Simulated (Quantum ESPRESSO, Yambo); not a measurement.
LuBi2O4Cl (P4/mmm), treated twice.

The structure is tetragonal, space group P4/mmm (No. 123). Conventional cell: a = 3.823 Å, b = 3.823 Å, c = 8.856 Å, α = 90.00°, β = 90.00°, γ = 90.00°. Nearest to Lu lie 8 O at 2.34 Å. Bi has 4 O at 2.23 Å nearest. Nearest to Cl lie 8 Bi at 3.33 Å. Nearest to O lie 2 Bi at 2.23 Å and 2 Lu at 2.34 Å. Farther neighbours and most contacts between anions are not listed.

```
Lu Bi Cl O
1.0
     3.82320    0.00000    0.00000
     0.00000    3.82320    0.00000
     0.00000    0.00000    8.85600
Lu Bi Cl O
1 2 1 4
Direct
  0.00000 0.00000 0.00000
  0.50000 0.50000 0.71930
  0.50000 0.50000 0.28070
  0.00000 0.00000 0.50000
  0.50000 0.00000 0.84800
  0.00000 0.50000 0.84800
  0.50000 0.00000 0.15200
  0.00000 0.50000 0.15200
```

The cell and positions come from the Crystallography Open Database and are kept as given unless a step says otherwise. Spin-orbit coupling is left out unless a run names it.

The first (Yambo, G0W0 on PBEsol, norm-conserving files, 4×4×1 mesh, 271 bands, screening to 156.5 eV, Godby-Needs plasmon pole) moved the gap on the mesh from 1.13 eV to 1.29 eV.

**Question.** What gap does the second give (Yambo, one-shot COHSEX on PBEsol, norm-conserving files, 4×4×1 mesh, 271 bands, screening to 156.5 eV, static)?

2.78 eV, that is +1.50 eV from the first. The static limit lacks the factor Z and usually overshoots.

In the one-shot COHSEX run levels were corrected at 2 k points alone, so a gap called «on the mesh» is the least over those, and an edge elsewhere would be missed.

The 4×4×1 mesh is coarse for this cell, which bears on the long-range parts of exchange and screening.

Wall times in the study that this comes from, which may hold more runs than are used here (PBEsol, LuBi2ClO4, 8 atoms, cutoff 92 Ry), all on 8 MPI ranks of Arm Neoverse V1, shared host:

| program | run | k-mesh | bands | wall time |
| --- | --- | --- | --- | --- |
| Quantum ESPRESSO's pw.x | SCF | 6×6×4 | – | 80 s |
| Quantum ESPRESSO's pw.x | states at fixed density | 4×4×1 | 590 | 3.2 min |

Each time is that of one step. Some steps read the files of earlier runs, which need not all be listed here.

[Paths, hosts, dates, memory and timing lines, banners, echoed tables and standing remarks are left out of the program output.]

[Logs are printed without paths, hosts, clocks, repeated set-up lines and the standing remarks that a program may print on its own settings, such as how far it seeks lower states.]

[Runs of the session that timed out or met a known fault of the program may be left out.]

[Hosts, paths, dates, database ids (printed as entryN), source tags and the programs' standing remarks are cut or masked in the printed files.]

[This study's Quantum ESPRESSO runs used version 7.5.]
